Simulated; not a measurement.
# H3C2 (C2/m): how ε∞ follows the gap

The empty bands of H3C2 (C2/m) are shifted up rigidly by Δ, and ε∞ along x is computed for each shift. x, y and z are the Cartesian axes of the input cell.

Symmetry: C2/m, No. 12, monoclinic system. The conventional cell has a = 7.159 Å, b = 6.455 Å, c = 4.078 Å, α = 90.00°, β = 101.05°, γ = 90.00°. Around C on site i lie 3 H at 1.07 to 1.09 Å. C on site i is surrounded by 1 C at 1.20 Å. H on site j is surrounded by 1 C at 1.07 Å. Around H on site i lie 1 C at 1.09 Å.

Method: PBE, independent particles, k-mesh 6×6×6 with interpolation inside its cells, Gaussian parameter 0.1 eV.

Launch of the response step: `dft run input.yaml --threads 4 --pin off --max-ram 8192MiB --backend cpu --events-out ev --progress --plain --runs-dir out`. The series took 4.2 min in all, on 4 threads of AMD EPYC (Zen 3), with other jobs on the host.

```
Δ (eV)  ε∞ along x
  0.00       3.277
  0.40       3.173
  0.80           ?
  1.20       2.995
  1.60       2.916
  2.00       2.845
```

With one effective transition at E₀ and fixed dipole strength, ε∞ − 1 = A/(E₀ + Δ), so 1/(ε∞ − 1) is linear in Δ.

Working, on the rows shown:

| x = Δ (eV) | y = 1/(ε∞ − 1) |
| --- | --- |
| 0 | 0.439174 |
| 0.4 | 0.460193 |
| 1.2 | 0.501253 |
| 1.6 | 0.521921 |
| 2 | 0.542005 |

Means: x̄ = 1.04, ȳ = 0.49291. Σ(x − x̄)(y − ȳ) = 0.1415, Σ(x − x̄)² = 2.752. Slope = 0.1415 / 2.752 = 0.05143; intercept = ȳ − slope · x̄ = 0.43942. Turned back into ε∞ along x, the line misses the rows shown by at most 0.0013.

What does the fit predict for the withheld row, and how well does it do?

At x = 0.8 the line gives y = 0.48057, that is 3.081. The run gave 3.079, so the interpolation is off by 0.0019, 0.4 % of the range in the table.

Refitted with all rows, the slope is 0.0514 and the intercept 0.43953. These give E₀ = intercept/slope = 8.6 eV, far above the least direct gap of 5.28 eV: most of the screening comes from transitions well over the edge. Over the first step ε∞ falls by 8 % per eV. The cell comes from an older database entry, whose edges can be off by a per cent or so. Excitons are left out and so are local fields; PBE gaps are as a rule too small.

[Logs are printed without paths, hosts, clocks, repeated set-up lines and the standing remarks that a program may print on its own settings, such as how far it seeks lower states.]
